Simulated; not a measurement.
# TiS2 (P-3m1): modes against biaxial strain in the (0001) plane, that of a and b, part 2 of 3

Aim: how do the optical modes of TiS2 (P-3m1) shift and split under this strain?

DFT PBE+D3(BJ), scalar-relativistic, plane waves, PAW; PAW set soft_1.

So far: The starting structure; Bringing the structure to rest.

The database entry behind the starting cell is an old determination (1949), so it need not match the best structure at ambient conditions.

**3. Tight relaxation**

Phonons need small forces and stress, so the relaxation is finished with tight tolerances on 15×15×8 k points.

Input file input.yaml:

```yaml
crystal:
  lattice:
    - [3.3603863725, 0.0, 0.0]
    - [-1.6801931862, 2.9101799651, 0.0]
    - [0.0, 0.0, 5.5204162119]
  atoms:
    - { symbol: S, position: [0.3333333333, 0.6666666667, 0.2586673041] }
    - { symbol: S, position: [0.6666666667, 0.3333333333, 0.7413326959] }
    - { symbol: Ti, position: [0.0, 0.0, 0.0] }
kpoints:
  mp_grid: { grid: [15, 15, 8] }
hamiltonian:
  xc: pbe
  dispersion: d3bj
  pseudopotentials: { kind: paw, paw: { folder: soft_1 } }
scf:
  occupations: { method: methfessel_paxton, width: 0.2 }
output:
  forces: true
  stress: true
  eigenvalues: true
relax:
  adjacent_minimum: "off"
  f_tol: 0.001
  max_steps: 60
  cell: { stress_tol: 0.01 }
```

The run is started by

```sh
> dft run input.yaml --threads 4 --pin off --max-ram 10240MiB --backend cpu --events-out ev --progress --plain --runs-dir out
```

Numbers of over 12 decimals in the logs are rounded to 6 here.

What it wrote:

```text
[...]
Crystal: 3 atoms, lattice volume = 53.986 Å³
Basis set: ecut = 420 eV, 1099 PW (Γ), exchange–correlation on 48×48×80 points (8 copies of the dense FFT grid, shifted against one another)
Bands: 16, of which v1, the nominal top of the filled ones, is band 12 counted from 1 (11 counted from 0)
Symmetry: 12 space group operations
[...]
k-points: 192 of 1800
[...]
--- Relaxed structure (3 steps of the walk, 3 accepted, 1 SCFs on fresh bases) ---
[...]
cell:  # Å, volume = 54.0182 Å³
    - [3.360558, -2.8868998819205415e-11, 1.0169929143463397e-19]
    - [-1.680279, 2.910329, 0]
    - [1.6707079333890496e-19, 0, 5.523144]
  atoms:
    - { symbol: S, position: [0.333333, 0.666667, 0.258519] }
    - { symbol: S, position: [0.666667, 0.333333, 0.741481] }
    - { symbol: Ti, position: [0, 0, 0] }
[key lines of the parts left out:]
SCF converged after 7 iterations
Free energy (F): -4308.842336 eV
Fermi energy:    8.634767 eV
P = ⅓ Tr σ = 0.0020 GPa (0.020 kbar)
```

The job ended after 34 s (4 threads of Intel Xeon at 2.50GHz (Skylake/Cascade Lake), shared host; peak memory 0.51 GiB; 88 s of CPU time).

Little changed from the start: no atom moved by 0.005 Å and no cell edge by 0.1 %.

Numbers from this step:

```
pressure        : 0.001986 GPa
volume per atom : 18.01 Å³
```

The largest force component left is 0.32 meV/Å and the pressure is 0.002 GPa, within the tolerances set. The cell now holds 18.01 Å³/atom.

**4. Zone-centre response at rest**

Phonons follow from the second derivative of the energy, found here by linear response.

The modes at rest are the reference of the series.

input.yaml, the sections that differ from step 3:

```yaml
crystal:
  lattice:
    - [3.3605581282, 0.0, 0.0]
    - [-1.6802790641, 2.9103287099, 0.0]
    - [0.0, 0.0, 5.5231437329]
  atoms:
    - { symbol: S, position: [0.3333333333, 0.6666666667, 0.2585193896] }
    - { symbol: S, position: [0.6666666667, 0.3333333333, 0.7414806104] }
    - { symbol: Ti, position: [0.0, 0.0, 0.0] }
output:
  eigenvalues: true
phonons:
  method: dfpt
# kpoints, hamiltonian, scf: as in step 3
# relax: removed
```

What it wrote:

```text
[...]
Crystal: 3 atoms, lattice volume = 54.018 Å³
Basis set: ecut = 420 eV, 1099 PW (Γ), exchange–correlation on 48×48×80 points (8 copies of the dense FFT grid, shifted against one another)
Bands: 16, of which v1, the nominal top of the filled ones, is band 12 counted from 1 (11 counted from 0)
Symmetry: 12 space group operations
k-points: 488 of 1800 (irreducible under 2 space group operations, time reversal used)
[...]
SCF iter   1: F=—  HF=-4310.601457 eV  |F-HF|=—  |Δ(HF+E_count)|=         —  Δρ=9.22e-2  dr2=1.42e1  ethr=3.10e-3  ⟨swp⟩=5.5  Hψ=42134  notcnv=0
[...]
SCF iter  12: F=-4308.842336 eV  HF=-4308.842336 eV  |F-HF|=5.46e-12  |Δ(HF+E_count)|=  4.64e-11  S|Δr|=    0.00e0  Δρ=6.41e-8  dr2=2.51e-12  ethr=1.00e-12  ⟨swp⟩=7.2  Hψ=36631  notcnv=0
the search or the solves at the SCF's close seem to have found levels that the self-consistency loop had missed (the run counts 12). By its estimate they hold under 1e-12 electrons; where the run keeps them, the occupations were computed again with them
SCF 1 converged in 12 iterations: F = -4308.842336 eV  dr2 = 2.51e-12
[...]
DFPT response loops at Γ: preconditioner auto → Kerker (q_TF=auto, 2.383 Å⁻¹) (partly filled bands, converged f_vac=0.003); β = 1.00, the filter's whole step (`scf.mixing.beta` (0.50) is not read by the response loops under this deck's `scf.mixing.preconditioner`; to damp them name `kerker` or `kerker_dos`, under which they read `scf.mixing.beta`, and type it under 1.00, their step now; both keys bind the ground state too); Broyden in place of MSR1
SCF converged after 12 iterations
[...]
Free energy (F): -4308.842336 eV
[...]
Internal energy: -4308.844568 eV  (E = F + TS)
E sigma→0 (E₀):  -4308.842894 eV
Entropy (-TS):   0.002232 eV (0.744 meV/atom)
Fermi energy:    8.634767 eV
[...]
--- Band table (eV; the first three rows and the last of 488) ---
  k-point 0: bands = [... 8 lower, 5.8484, 8.7989, 8.7989, 8.8042, 9.1767, 9.1767, 9.5172, 12.1096]
  k-point 1: bands = [... 8 lower, 5.8576, 8.3146, 8.7584, 8.7584, 9.1738, 9.1738, 9.7828, 12.1723]
  k-point 2: bands = [... 8 lower, 5.8804, 7.4476, 8.6652, 8.6652, 9.1649, 9.1649, 10.0533, 12.3235]
  k-point 487: bands = [... 8 lower, 5.2357, 5.5626, 5.9951, 6.7982, 9.6563, 10.2994, 10.5446, 11.6213]
--- Phonons (Γ-DFPT): 4 representative perturbations + reference, on 488 of 1800 k-points (Σ response iterations 12) ---
  k mesh reduced under 2 symmetry operations, with k and −k counted as one. Each operation leaves every solved perturbation unchanged. A smaller set is not used because it would not reduce the number of displacements times k-points to solve
  ASR residual: 3.690e-5 → 0.000e0 eV/Å²; symmetrization residual: 8.188e-6 eV/Å²
  pairwise dispersion correction: d3bj (s6 = 1.0, s8 = 0.7875, a1 = 0.4289, a2_bohr = 4.4407), with the weights of each atom's references fixed at the reference crystal's, and the forces and stress that the weights' published response gives there kept as a pressure on the atom's counted neighbours (hamiltonian.dispersion)
  ASR residual per site (eV/Å²): 3.69e-5 3.69e-5 4.69e-6
  Γ frequencies (cm⁻¹): 0.00 0.00 0.00 168.01 168.01 243.05 243.05 341.87 380.39
  non-analytic LO–TO correction: not included (Born effective charges unavailable; polar crystals: no LO–TO splitting at Γ)
```

Wall time 2.3 min (4 threads); peak memory 1.5 GiB; 5.9 min of CPU time.

Reading the cycles: dr2 is the Hartree energy of the density residual (eV), the measure of convergence; HF is the Harris–Foulkes estimate of the energy, which meets the free energy F at convergence.

This step gave:

- sum-rule residual before enforcement: 3.69e-5 eV/Å²
- point group: -3m
- highest optical mode at the zone centre (no LO-TO term): 380.4 cm⁻¹
- lowest optical zone-centre mode: 168.0 cm⁻¹

Patterns of degenerate modes are one choice out of their space. The modes at Γ (shares of kinetic energy by element, %):

| mode | frequency (cm⁻¹) | symmetry | S % | Ti % |
| --- | --- | --- | --- | --- |
| 1 | 0.0 | acoustic | 57 | 43 |
| 2 | 0.0 | acoustic | 57 | 43 |
| 3 | 0.0 | acoustic | 57 | 43 |
| 4 | 168.0 | Eu | 43 | 57 |
| 5 | 168.0 | Eu | 43 | 57 |
| 6 | 243.1 | Eg | 100 | 0 |
| 7 | 243.1 | Eg | 100 | 0 |
| 8 | 341.9 | A1g | 100 | 0 |
| 9 | 380.4 | A2u | 43 | 57 |

Displacements in mode 4 (168.0 cm⁻¹), the largest set to 1:
```
S1   0.08 -0.75  0.00
S2   0.08 -0.75  0.00
Ti3 -0.11  1.00  0.00
```

Displacements in mode 6 (243.1 cm⁻¹), the largest set to 1:
```
S1  -0.12  1.00  0.00
S2   0.12 -1.00  0.00
Ti3  0.00  0.00  0.00
```

Before it was imposed, the acoustic sum rule was missed by 3.7e-5 eV/Å². Small misses are needed for a sound result but don't prove that mesh and cutoff are converged. The lowest optical mode is real, 168 cm⁻¹.

**5. A member of the series: biaxial strain of +4 % in the (0001) plane, that of a and b**

The cell takes a biaxial strain of +4 % in the (0001) plane, that of a and b. The strained lengths are held, while the rest of the cell and the atoms relax.

input.yaml, the sections that differ from step 4:

```yaml
crystal:
  lattice:
    - [3.4949804533, 0.0, 0.0]
    - [-1.7474902266, 3.0267418583, 0.0]
    - [0.0, 0.0, 5.4615588625]
  atoms:
    - { symbol: S, position: [0.3333333333, 0.6666666667, 0.2538431918] }
    - { symbol: S, position: [0.6666666667, 0.3333333333, 0.7461568082] }
    - { symbol: Ti, position: [0.0, 0.0, 0.0] }
output:
  forces: true
  stress: true
  eigenvalues: true
relax:
  adjacent_minimum: "off"
  f_tol: 0.001
  max_steps: 60
  cell: { stress_tol: 0.01, fix: [a, b, gamma] }
# kpoints, hamiltonian, scf: as in step 4
# phonons: removed
```

What it wrote:

```text
[...]
Crystal: 3 atoms, lattice volume = 57.775 Å³
Basis set: ecut = 420 eV, 1105 PW (Γ), exchange–correlation on 48×48×80 points (8 copies of the dense FFT grid, shifted against one another)
Bands: 16, of which v1, the nominal top of the filled ones, is band 12 counted from 1 (11 counted from 0)
Symmetry: 12 space group operations
[...]
k-points: 192 of 1800
[...]
cell:  # Å, volume = 57.5426 Å³
    - [3.494980, -2.8867526908100877e-11, 5.193329006022155e-19]
    - [-1.747490, 3.026742, 5.193329006096361e-19]
    - [8.1155452621447915e-19, 1.4056536725025437e-18, 5.439629]
  atoms:
    - { symbol: S, position: [0.333333, 0.666667, 0.252304] }
    - { symbol: S, position: [0.666667, 0.333333, 0.747696] }
    - { symbol: Ti, position: [0, 0, 2.1174949248619798e-19] }
[key lines of the parts left out:]
SCF converged after 7 iterations
Free energy (F): -4308.755411 eV
Fermi energy:    7.926277 eV
P = ⅓ Tr σ = -4.0618 GPa (-40.618 kbar)
```

Wall time 25 s (4 threads); peak memory 0.51 GiB; 88 s of CPU time.

Relaxation path:

| step | energy less that of the first step (eV) | largest force component (eV/Å) | pressure (GPa) | volume (Å³) |
| --- | --- | --- | --- | --- |
| 1 | 0.0000 | 0.1591 | -4.87 | 57.77 |
| 2 | -0.0018 | 0.0619 | -3.84 | 57.76 |
| 3 | -0.0023 | 0.0006 | -4.06 | 57.54 |
| 4* | -0.0022 | 0.0006 | -4.06 | 57.54 |

Relaxation steps marked * repeat the geometry before them on a plane-wave basis chosen anew for their cell, so energy and pressure can jump there.

The run keeps the 12 symmetry operations that it works with, so distortions that break them were not tested.

| conventional cell, symmetrised | before | after | change |
| --- | --- | --- | --- |
| a (Å) | 3.495 | 3.495 | +0.0 % |
| b (Å) | 3.495 | 3.495 | +0.0 % |
| c (Å) | 5.462 | 5.440 | -0.4 % |
| volume (Å³/atom) | 19.26 | 19.18 | -0.4 % |

The relaxed structure:

```xyz
3
Lattice="3.4950 0.0000 0.0000 -1.7475 3.0267 0.0000 0.0000 0.0000 5.4396" Properties=species:S:1:pos:R:3 pbc="T T T"
S     0.0000    2.0178    1.3724
S     1.7475    1.0089    4.0672
Ti    0.0000    0.0000    0.0000
```

Numbers from this step:

```
pressure        : -4.062 GPa
volume per atom : 19.18 Å³
```

The largest force component left is 0.57 meV/Å.

**6. Modes of this member: biaxial strain of +4 % in the (0001) plane, that of a and b**

The zone-centre modes follow for biaxial strain of +4 % in the (0001) plane, that of a and b.

input.yaml, the sections that differ from step 5:

```yaml
crystal:
  lattice:
    - [3.4949804533, 0.0, 0.0]
    - [-1.7474902266, 3.0267418583, 0.0]
    - [0.0, 0.0, 5.4396293625]
  atoms:
    - { symbol: S, position: [0.3333333333, 0.6666666667, 0.2523041156] }
    - { symbol: S, position: [0.6666666667, 0.3333333333, 0.7476958844] }
    - { symbol: Ti, position: [0.0, 0.0, 0.0] }
output:
  eigenvalues: true
phonons:
  method: dfpt
# kpoints, hamiltonian, scf: as in step 5
# relax: removed
```

What it wrote:

```text
[...]
Crystal: 3 atoms, lattice volume = 57.543 Å³
Basis set: ecut = 420 eV, 1105 PW (Γ), exchange–correlation on 48×48×80 points (8 copies of the dense FFT grid, shifted against one another)
Bands: 16, of which v1, the nominal top of the filled ones, is band 12 counted from 1 (11 counted from 0)
Symmetry: 12 space group operations
k-points: 488 of 1800 (irreducible under 2 space group operations, time reversal used)
[...]
SCF iter   1: F=—  HF=-4309.913967 eV  |F-HF|=—  |Δ(HF+E_count)|=         —  Δρ=7.17e-2  dr2=8.69e0  ethr=3.10e-3  ⟨swp⟩=5.6  Hψ=42346  notcnv=0
[...]
SCF iter  12: F=-4308.755411 eV  HF=-4308.755411 eV  |F-HF|=4.55e-12  |Δ(HF+E_count)|=  8.09e-11  S|Δr|=    0.00e0  Δρ=7.41e-8  dr2=3.66e-12  ethr=1.00e-12  ⟨swp⟩=7.3  Hψ=37509  notcnv=0
[...]
SCF 1 converged in 12 iterations: F = -4308.755411 eV  dr2 = 3.66e-12
[...]
SCF converged after 12 iterations
[...]
Free energy (F): -4308.755411 eV
[...]
Internal energy: -4308.760185 eV  (E = F + TS)
E sigma→0 (E₀):  -4308.756605 eV
Entropy (-TS):   0.004774 eV (1.591 meV/atom)
Fermi energy:    7.926276 eV
[...]
--- Band table (eV; the first three rows and the last of 488) ---
  k-point 0: bands = [... 8 lower, 4.7757, 7.6811, 7.6811, 8.1121, 8.1870, 8.1870, 8.8313, 11.1088]
  k-point 1: bands = [... 8 lower, 4.7852, 7.6425, 7.6425, 7.6946, 8.1838, 8.1838, 9.0130, 11.1678]
  k-point 2: bands = [... 8 lower, 4.8088, 6.8981, 7.5534, 7.5534, 8.1744, 8.1744, 9.1965, 11.3108]
  k-point 487: bands = [... 8 lower, 4.5780, 4.7678, 5.3239, 6.0974, 8.6594, 9.2347, 9.3667, 10.6190]
[...]
ASR residual: 3.370e-5 → 0.000e0 eV/Å²; symmetrization residual: 1.126e-5 eV/Å²
[...]
ASR residual per site (eV/Å²): 3.37e-5 3.37e-5 3.37e-5
  Γ frequencies (cm⁻¹): 0.00 0.00 0.00 122.25 122.25 238.08 238.08 323.13 341.07
[...]
```

Run time: 1.9 min. Hardware: 4 threads; peak memory 1.6 GiB; 5.9 min of CPU time.

This step gave:

```
sum-rule residual before enforcement                    : 3.37e-5 eV/Å²
highest optical mode at the zone centre (no LO-TO term) : 341.1 cm⁻¹
lowest optical zone-centre mode                         : 122.2 cm⁻¹
```

Patterns of degenerate modes are one choice out of their space. Modes at Γ, with each element's share of the kinetic energy:

| mode | frequency (cm⁻¹) | symmetry | S % | Ti % |
| --- | --- | --- | --- | --- |
| 1 | 0.0 | acoustic | 57 | 43 |
| 2 | 0.0 | acoustic | 57 | 43 |
| 3 | 0.0 | acoustic | 57 | 43 |
| 4 | 122.2 | Eu | 43 | 57 |
| 5 | 122.2 | Eu | 43 | 57 |
| 6 | 238.1 | Eg | 100 | 0 |
| 7 | 238.1 | Eg | 100 | 0 |
| 8 | 323.1 | A1g | 100 | 0 |
| 9 | 341.1 | A2u | 43 | 57 |

The lowest optical mode is real, 122 cm⁻¹, and the highest lies at 341.1 cm⁻¹.

Between step 4 and this run (strain 4 %) the value for the highest optical mode at the zone centre (no LO-TO term) moves from 380 cm⁻¹ to 341 cm⁻¹ (-10 %).

**7. A member of the series: biaxial strain of -4 % in the (0001) plane, that of a and b**

The cell takes a biaxial strain of -4 % in the (0001) plane, that of a and b. The strained lengths are held, while the rest of the cell and the atoms relax.

input.yaml, the sections that differ from step 6:

```yaml
crystal:
  lattice:
    - [3.226135803, 0.0, 0.0]
    - [-1.6130679015, 2.7939155615, 0.0]
    - [0.0, 0.0, 5.5922129085]
  atoms:
    - { symbol: S, position: [0.3333333333, 0.6666666667, 0.2628478506] }
    - { symbol: S, position: [0.6666666667, 0.3333333333, 0.7371521494] }
    - { symbol: Ti, position: [0.0, 0.0, 0.0] }
output:
  forces: true
  stress: true
  eigenvalues: true
relax:
  adjacent_minimum: "off"
  f_tol: 0.001
  max_steps: 60
  cell: { stress_tol: 0.01, fix: [a, b, gamma] }
# kpoints, hamiltonian, scf: as in step 6
# phonons: removed
```

What it wrote:

```text
[...]
Crystal: 3 atoms, lattice volume = 50.406 Å³
Basis set: ecut = 420 eV, 991 PW (Γ), exchange–correlation on 48×48×80 points (8 copies of the dense FFT grid, shifted against one another)
Bands: 16, of which v1, the nominal top of the filled ones, is band 12 counted from 1 (11 counted from 0)
Symmetry: 12 space group operations
[...]
k-points: 192 of 1800
[...]
--- Relaxed structure (4 steps of the walk, 4 accepted, 1 SCFs on fresh bases) ---
[...]
cell:  # Å, volume = 50.6612 Å³
    - [3.226136, 0, 0]
    - [-1.613068, 2.793916, 5.240999909004327e-19]
    - [0, 1.0490219442807398e-18, 5.620559]
  atoms:
    - { symbol: S, position: [0.333333, 0.666667, 0.264067] }
    - { symbol: S, position: [0.666667, 0.333333, 0.735933] }
    - { symbol: Ti, position: [0, 0, 1.0340113442033404e-19] }
[key lines of the parts left out:]
SCF converged after 6 iterations
Free energy (F): -4308.744573 eV
Fermi energy:    9.490980 eV
P = ⅓ Tr σ = 5.0784 GPa (50.784 kbar)
```

Elapsed: 33 s, on 4 threads; peak memory 0.49 GiB.

Step by step:

| step | energy less that of the first step (eV) | largest force component (eV/Å) | pressure (GPa) | volume (Å³) |
| --- | --- | --- | --- | --- |
| 1 | 0.0000 | 0.1996 | 6.31 | 50.41 |
| 2 | -0.0027 | 0.0174 | 5.12 | 50.47 |
| 3 | -0.0028 | 0.0007 | 5.09 | 50.64 |
| 4 | -0.0028 | 0.0000 | 5.08 | 50.66 |
| 5* | -0.0028 | 0.0000 | 5.08 | 50.66 |

Relaxation steps marked * repeat the geometry before them on a plane-wave basis chosen anew for their cell, so energy and pressure can jump there.

The run keeps the 12 symmetry operations that it works with, so distortions that break them were not tested.

| conventional cell, symmetrised | before | after | change |
| --- | --- | --- | --- |
| a (Å) | 3.226 | 3.226 | -0.0 % |
| b (Å) | 3.226 | 3.226 | -0.0 % |
| c (Å) | 5.592 | 5.621 | +0.5 % |
| volume (Å³/atom) | 16.80 | 16.89 | +0.5 % |

The relaxed structure:

```
S Ti
1.0
     3.22614    0.00000    0.00000
    -1.61307    2.79392    0.00000
     0.00000    0.00000    5.62056
S Ti
2 1
Direct
  0.33333 0.66667 0.26407
  0.66667 0.33333 0.73593
  0.00000 0.00000 0.00000
```

This step gave:

* pressure: 5.078 GPa
* volume per atom: 16.89 Å³

The largest force component left is 0.043 meV/Å.

[end of part 2 of 3]

[Logs are printed without paths, hosts, clocks, repeated set-up lines and the standing remarks that a program may print on its own settings, such as how far it seeks lower states.]

[Hosts, paths, dates, database ids (printed as entryN), source tags and the programs' standing remarks are cut or masked in the printed files.]
